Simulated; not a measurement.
# Molecular dynamics of Pnma (COD entry) SnSO4, displaced supercell (96 atoms)

Aim: follow Pnma (COD entry) SnSO4, displaced supercell (96 atoms) for a short time with forces from DFT, then look at structure and electrons in the last frame.

Method: Kohn-Sham DFT, PBE, PAW (set soft_2), plane waves.

## (1) The starting structure

The cell holds 96 atoms: 16 Sn, 16 S and 64 O. Its edges and angles: a = 8.799 Å, b = 10.638 Å, c = 14.230 Å, α = 90.0°, β = 90.0°, γ = 90.0°. It derives from SnSO4 (Pnma, COD entry), repeated 1×2×2. Pnma (COD entry) SnSO4 (cell 8.799, 5.319, 7.115, 90, 90, 90), 1 x 2 x 2 conventional cells; every coordinate displaced by a Gaussian of 0.02 Å.

Before any run, some limits are plain. Only the Γ point is sampled, in a cell whose shortest periodic width is 9 Å.

## (2) Single point at the start

The forces at the start show how far the geometry lies from a minimum of this functional.

File input.yaml:

```yaml
crystal:
  lattice:
    - [8.799, 0.0, 0.0]
    - [0.0, 10.638, 0.0]
    - [0.0, 0.0, 14.23]
  atoms:
    - { symbol: Sn, position: [0.2079, 0.12513, 0.11014] }
    - { symbol: Sn, position: [0.29312, 0.37618, 0.36109] }
    - { symbol: Sn, position: [0.79318, 0.37193, 0.39021] }
    - { symbol: Sn, position: [0.70755, 0.12425, 0.14226] }
    [... 86 atom lines left out ...]
    - { symbol: O, position: [0.91762, 0.75886, 0.59057] }
    - { symbol: O, position: [0.58611, 0.73898, 0.84185] }
    - { symbol: O, position: [0.91109, 0.98755, 0.591] }
    - { symbol: O, position: [0.58705, 0.511, 0.8418] }
    - { symbol: O, position: [0.08834, 0.74126, 0.90795] }
    - { symbol: O, position: [0.41009, 0.76468, 0.66064] }
kpoints:
  mp_grid: { grid: [1, 1, 1] }
hamiltonian:
  xc: pbe
scf:
  occupations: { method: fermi_dirac, width: 0.05 }
output:
  forces: true
  stress: true
```

On the command line:

```sh
dft run input.yaml --threads 4 --pin off --max-ram 8192MiB --backend cpu --events-out ev --progress --plain --runs-dir out
```

The job ended after 17 s (4 threads of Arm Neoverse V2, shared host; peak memory 1.8 GiB; 61 s of CPU time).

The run gave:

```yaml
free_energy: -147103.5705 eV
free_energy_per_atom: -1532.3289 eV/atom
scf_cycles: 9
pressure: -0.5139 GPa
r_m_s_force_component: 0.9535 eV/Å
longest_force: 5.388 eV/Å
fermi_energy: 7.33 eV
```

The r.m.s. force component of 0.95 eV/Å and the pressure of -0.51 GPa set the starting point.

Length of the force by element:

| element | coordination | atoms | mean length of the force (eV/Å) | spread | least | most |
| --- | --- | --- | --- | --- | --- | --- |
| O | all | 64 | 1.17 | 0.664 | 0.246 | 3.30 |
| S | all | 16 | 2.71 | 1.26 | 0.475 | 5.39 |
| Sn | all | 16 | 0.430 | 0.161 | 0.128 | 0.667 |

## (3) Dynamics at 400 K

A Nosé–Hoover thermostat steers the temperature while disturbing the dynamics little. The time step is 1.0 fs.

input.yaml, as its differences from that of step 2:

```diff
@@ -16 +16,8 @@
   stress: true
+md:
+  timestep: 1.0
+  n_steps: 190
+  ensemble: nvt_nose_hoover
+  temperature: 400
+  initial_velocities: maxwell_boltzmann
+  seed: 6928
```

Wall time 31 min (4 threads); peak memory 2 GiB; 2 h of CPU time.

The program notes that the SCF threshold is loose for the stress and it switched symmetry off.

Rows from the run:

| time (fs) | T (K) | potential (meV/atom) | conserved (meV/atom) |
| --- | --- | --- | --- |
| 0.0 | 400 | 0.0 | 0.00 |
| 13.0 | 381 | 2.4 | -0.01 |
| 25.0 | 386 | 1.8 | -0.02 |
| 38.0 | 326 | 9.7 | 0.01 |
| 51.0 | 305 | 12.7 | 0.01 |
| 63.0 | 310 | 12.7 | -0.01 |
| 76.0 | 285 | 16.9 | -0.02 |
| 89.0 | 350 | 9.9 | -0.04 |
| 101.0 | 309 | 16.7 | 0.01 |
| 114.0 | 352 | 13.0 | 0.02 |
| 127.0 | 336 | 16.8 | 0.03 |
| 139.0 | 388 | 11.3 | 0.00 |
| 152.0 | 376 | 13.8 | 0.00 |
| 165.0 | 301 | 24.2 | 0.03 |
| 177.0 | 374 | 15.7 | 0.01 |
| 190.0 | 354 | 19.1 | 0.00 |

Mean square displacement from the first frame to the last: Sn 0.10 Å², S 0.028 Å², O 0.057 Å².

The mean square displacement by time lag:

| time lag (fs) | O (Å²) | S (Å²) | Sn (Å²) |
| --- | --- | --- | --- |
| 1.0 | 5.3e-5 | 3.1e-5 | 6.9e-6 |
| 4.0 | 8.2e-4 | 4.8e-4 | 1.1e-4 |
| 8.0 | 0.00311 | 0.00173 | 4.4e-4 |
| 12.0 | 0.00640 | 0.00332 | 9.7e-4 |
| 20.0 | 0.014 | 0.00588 | 0.00266 |
| 24.0 | 0.0178 | 0.00670 | 0.00378 |
| 28.0 | 0.0216 | 0.00753 | 0.00509 |
| 32.0 | 0.0256 | 0.00874 | 0.00656 |
| 36.0 | 0.0299 | 0.0105 | 0.00819 |
| 40.0 | 0.0343 | 0.0125 | 0.00997 |
| 44.0 | 0.0386 | 0.0147 | 0.0119 |
| 51.0 | 0.0450 | 0.0177 | 0.0155 |
| 55.0 | 0.0481 | 0.0189 | 0.0177 |
| 59.0 | 0.0510 | 0.0202 | 0.0200 |
| 63.0 | 0.0541 | 0.0218 | 0.0224 |
| 67.0 | 0.0574 | 0.0237 | 0.0248 |
| 71.0 | 0.0610 | 0.0260 | 0.0273 |
| 75.0 | 0.0648 | 0.0284 | 0.0299 |
| 83.0 | 0.0717 | 0.0317 | 0.0351 |
| 87.0 | 0.0745 | 0.0325 | 0.0378 |
| 91.0 | 0.0768 | 0.0328 | 0.0404 |
| 95.0 | 0.0786 | 0.0329 | 0.0431 |

Over the second half of 190 fs the temperature averages 353 K with swings of 28 K r.m.s. The conserved energy stays within 0.04 meV/atom. From first frame to last Sn has the largest mean square displacement, 0.10 Å² at the end; the farthest move is 0.59 Å. The run spans 0.19 ps, too short for its means to be equilibrium values.

## (4) Local order late in the run

The g(r) is a mean over the second half.

Density 4.28 g/cm³, 13.87 Å³ an atom.

Mean of 13 frames. Pair distribution functions g(r), in bins of 0.2 Å:

| r (Å) | total | O-O | O-S | O-Sn | S-S | S-Sn | Sn-Sn |
| --- | --- | --- | --- | --- | --- | --- | --- |
| 1.40 | 1.73 | 0.00 | 7.80 | 0.00 | 0.00 | 0.00 | 0.00 |
| 1.60 | 1.54 | 0.00 | 6.95 | 0.00 | 0.00 | 0.00 | 0.00 |
| 1.80 | 0.00 | 0.00 | 0.00 | 0.00 | 0.00 | 0.00 | 0.00 |
| 2.00 | 0.00 | 0.00 | 0.00 | 0.00 | 0.00 | 0.00 | 0.00 |
| 2.20 | 0.33 | 0.01 | 0.00 | 1.46 | 0.00 | 0.00 | 0.00 |
| 2.40 | 2.07 | 3.40 | 0.00 | 2.53 | 0.00 | 0.00 | 0.00 |
| 2.60 | 0.61 | 0.92 | 0.00 | 0.92 | 0.00 | 0.00 | 0.00 |
| 2.80 | 0.75 | 0.90 | 0.00 | 1.56 | 0.00 | 0.00 | 0.00 |
| 3.00 | 1.27 | 1.53 | 0.11 | 2.41 | 0.00 | 0.48 | 0.00 |
| 3.20 | 1.45 | 1.67 | 0.49 | 1.83 | 0.00 | 3.44 | 0.00 |
| 3.40 | 1.01 | 0.80 | 1.14 | 0.98 | 0.00 | 3.28 | 0.00 |
| 3.60 | 0.68 | 0.38 | 0.73 | 0.70 | 0.00 | 3.47 | 0.00 |
| 3.80 | 0.68 | 0.46 | 0.98 | 0.25 | 1.06 | 3.20 | 0.00 |
| 4.00 | 0.91 | 0.54 | 1.80 | 0.46 | 2.81 | 1.50 | 0.17 |
| 4.20 | 1.18 | 0.65 | 2.53 | 0.89 | 0.39 | 1.44 | 1.46 |
| 4.40 | 1.25 | 1.05 | 1.48 | 1.15 | 1.83 | 0.54 | 4.37 |
| 4.60 | 1.09 | 1.27 | 0.47 | 1.35 | 1.36 | 0.18 | 2.92 |
| 4.80 | 0.89 | 1.01 | 0.38 | 1.46 | 0.03 | 0.00 | 0.90 |
| 5.00 | 0.93 | 1.28 | 0.11 | 1.42 | 0.18 | 0.12 | 0.29 |
| 5.20 | 1.17 | 1.72 | 0.37 | 0.87 | 2.52 | 0.49 | 1.13 |
| 5.40 | 1.30 | 1.53 | 1.41 | 0.37 | 4.93 | 0.56 | 2.00 |
| 5.60 | 1.00 | 1.05 | 1.85 | 0.28 | 1.41 | 0.02 | 0.89 |
| 5.80 | 0.82 | 0.77 | 1.54 | 0.53 | 0.13 | 0.05 | 0.25 |
| 6.00 | 0.77 | 0.69 | 1.18 | 0.79 | 0.00 | 0.10 | 0.88 |
| 6.20 | 0.84 | 0.62 | 1.06 | 1.16 | 0.00 | 0.91 | 0.93 |
| 6.40 | 0.92 | 0.58 | 1.31 | 1.19 | 0.00 | 1.16 | 1.29 |
| 6.60 | 1.04 | 0.70 | 1.53 | 1.18 | 0.22 | 1.74 | 0.91 |
| 6.80 | 1.08 | 1.18 | 0.61 | 1.19 | 0.91 | 1.73 | 1.41 |

## (5) Single point at the last frame

The last frame is solved once more, with the analyses that the dynamics left out.

File input.yaml:

```yaml
crystal:
  lattice:
    - [8.799, 0.0, 0.0]
    - [0.0, 10.638, 0.0]
    - [0.0, 0.0, 14.23]
  atoms:
    - { symbol: Sn, position: [0.2161, 0.16126, 0.10167] }
    - { symbol: Sn, position: [0.31164, 0.3893, 0.35004] }
    - { symbol: Sn, position: [0.81036, 0.40191, 0.39603] }
    - { symbol: Sn, position: [0.71234, 0.10746, 0.15276] }
    [... 86 atom lines left out ...]
    - { symbol: O, position: [0.91099, 0.7532, 0.61431] }
    - { symbol: O, position: [0.5831, 0.74464, 0.84911] }
    - { symbol: O, position: [0.9265, 0.99271, 0.60897] }
    - { symbol: O, position: [0.57469, 0.51666, 0.85884] }
    - { symbol: O, position: [0.06323, 0.72838, 0.90286] }
    - { symbol: O, position: [0.41469, 0.75626, 0.6558] }
kpoints:
  mp_grid: { grid: [1, 1, 1] }
hamiltonian:
  xc: pbe
scf:
  occupations: { method: fermi_dirac, width: 0.05 }
output:
  forces: true
  stress: true
  populations: true
  dos:
    method: { smearing: { sigma: 0.08 } }
    de: 0.1
    projected: { site_lists: { O: [O], S: [S], Sn: [Sn] } }
  eigenvalues: true
  write_density: true
  write_potential: true
  volumetric_format: npy
```

Elapsed: 27 s, on 4 threads; peak memory 1.9 GiB.

Numbers from this run:

```
free energy                                      : -147101.7372 eV
free energy per atom                             : -1532.3098 eV/atom
SCF cycles                                       : 9
pressure                                         : 2.923 GPa
r.m.s. force component                           : 0.9789 eV/Å
longest force                                    : 3.824 eV/Å
Fermi energy                                     : 7.382 eV
gap (highest filled to lowest empty level) : 3.608 eV
spilling of the projection                       : 0.01351
```

Length of the force by element:

| element | coordination | atoms | mean length of the force (eV/Å) | spread | least | most |
| --- | --- | --- | --- | --- | --- | --- |
| O | all | 64 | 1.33 | 0.648 | 0.189 | 3.23 |
| S | all | 16 | 2.77 | 0.693 | 1.71 | 3.82 |
| Sn | all | 16 | 0.583 | 0.267 | 0.279 | 1.34 |

Löwdin charges by element (they lack the spilled electrons, 0.099 e an atom on average):

| element | coordination | atoms | mean charge (e) | spread | least | most |
| --- | --- | --- | --- | --- | --- | --- |
| O | all | 64 | -0.733 | 0.0201 | -0.787 | -0.697 |
| S | all | 16 | 2.45 | 0.0334 | 2.39 | 2.50 |
| Sn | all | 16 | 1.07 | 0.0209 | 1.01 | 1.10 |

Density of states as counts of states in windows of 1 eV (from the Fermi level), total and the larger projections:

| from (eV) | to (eV) | total | O p | Sn p | S p | Sn s | O s |
| --- | --- | --- | --- | --- | --- | --- | --- |
| -18 | -13 | 0.0 | 0.0 | 0.0 | 0.0 | 0.0 | 0.0 |
| -13 | -12 | 1.9 | 0.8 | 0.0 | 0.0 | 0.3 | 0.5 |
| -12 | -11 | 16.7 | 6.9 | 0.8 | 0.1 | 1.0 | 5.5 |
| -11 | -10 | 13.4 | 5.5 | 0.6 | 0.1 | 0.5 | 4.9 |
| -10 | -9 | 17.6 | 9.9 | 0.5 | 2.2 | 2.7 | 2.0 |
| -9 | -8 | 57.5 | 34.3 | 1.4 | 10.1 | 2.1 | 8.7 |
| -8 | -7 | 40.0 | 23.1 | 0.7 | 4.9 | 5.3 | 5.2 |
| -7 | -6 | 16.9 | 11.2 | 1.0 | 0.6 | 2.9 | 0.9 |
| -6 | -5 | 60.8 | 51.9 | 4.4 | 0.5 | 1.0 | 0.8 |
| -5 | -4 | 64.0 | 57.7 | 1.5 | 0.7 | 1.3 | 0.5 |
| -4 | -3 | 54.1 | 46.8 | 1.1 | 0.3 | 4.7 | 0.4 |
| -3 | -2 | 67.6 | 57.6 | 1.5 | 0.2 | 7.1 | 0.3 |
| -2 | -1 | 5.5 | 3.3 | 0.3 | 0.0 | 1.7 | 0.0 |
| -1 | 1 | 0.0 | 0.0 | 0.0 | 0.0 | 0.0 | 0.0 |
| 1 | 2 | 4.7 | 0.2 | 3.6 | 0.1 | 0.0 | 0.6 |
| 2 | 3 | 27.7 | 2.0 | 21.5 | 1.0 | 0.1 | 2.0 |
| 3 | 4 | 45.7 | 5.3 | 34.6 | 1.6 | 0.2 | 2.1 |
| 4 | 5 | 19.9 | 3.1 | 12.9 | 1.1 | 0.2 | 0.9 |

The curve was stored every 0.10 eV, coarse against its broadening of 0.08 eV, so these counts are rough.

Between -26 and -18 eV lie 288 more states.

The levels nearest the highest filled one (over half full), pooled over k-points and spins:

| level less the highest filled one (eV) | occupation |
| --- | --- |
| -0.400 | 2 |
| -0.350 | 2 |
| -0.267 | 2 |
| -0.208 | 2 |
| -0.0841 | 2 |
| 0 | 2 |
| 3.61 | 0 |
| 3.71 | 0 |
| 3.79 | 0 |
| 3.92 | 0 |
| 4.08 | 0 |
| 4.10 | 0 |

Mean Löwdin charges: O -0.73, S +2.45, Sn +1.07 e (they miss 1.4 % of the electrons, so they add up to more than the cell's charge). The largest share in the top eV of filled states is O p (83 % of the projected weight), and in the lowest eV of empty states Sn p (79 % of the projected weight).

## (6) Results

```json
{
 "mean temperature, second half": "352.5 K",
 "temperature swing, second half": "28.01 K",
 "mean pressure, second half": "2.808 GPa",
 "slope of the conserved energy against time, by least squares": "0.1603 meV/atom/ps",
 "free energy per atom": "-1532.3098 eV/atom",
 "density": "4.284 g/cm³",
 "pressure": "2.923 GPa",
 "r.m.s. force component": "0.9789 eV/Å",
 "gap (highest filled to lowest empty level)": "3.608 eV",
 "wall time of the 3 DFT runs": "32 min"
}
```

**Reading.** Over the second half of 190 fs the temperature averages 353 K with swings of 28 K r.m.s. The conserved energy stays within 0.04 meV/atom. The run spans 0.19 ps, too short for its means to be equilibrium values. Between filled and empty levels lie 3.61 eV at Γ alone; the mesh holds the band edges only if they fold onto it, so the gap at this level can be narrower or closed, while semilocal functionals tend to narrow gaps against experiment.

Caveats: The published positions, changed by the recipe (random displacements or longer bonds to H), lie far from the minimum at this level of theory. The pressure of 2.9 GPa is that of one thermal frame at a volume set beforehand, without the kinetic term.

[Logs are printed without paths, hosts, clocks, repeated set-up lines and the standing remarks that a program may print on its own settings, such as how far it seeks lower states.]

[Hosts, paths, dates, database ids (printed as entryN), source tags and the programs' standing remarks are cut or masked in the printed files.]
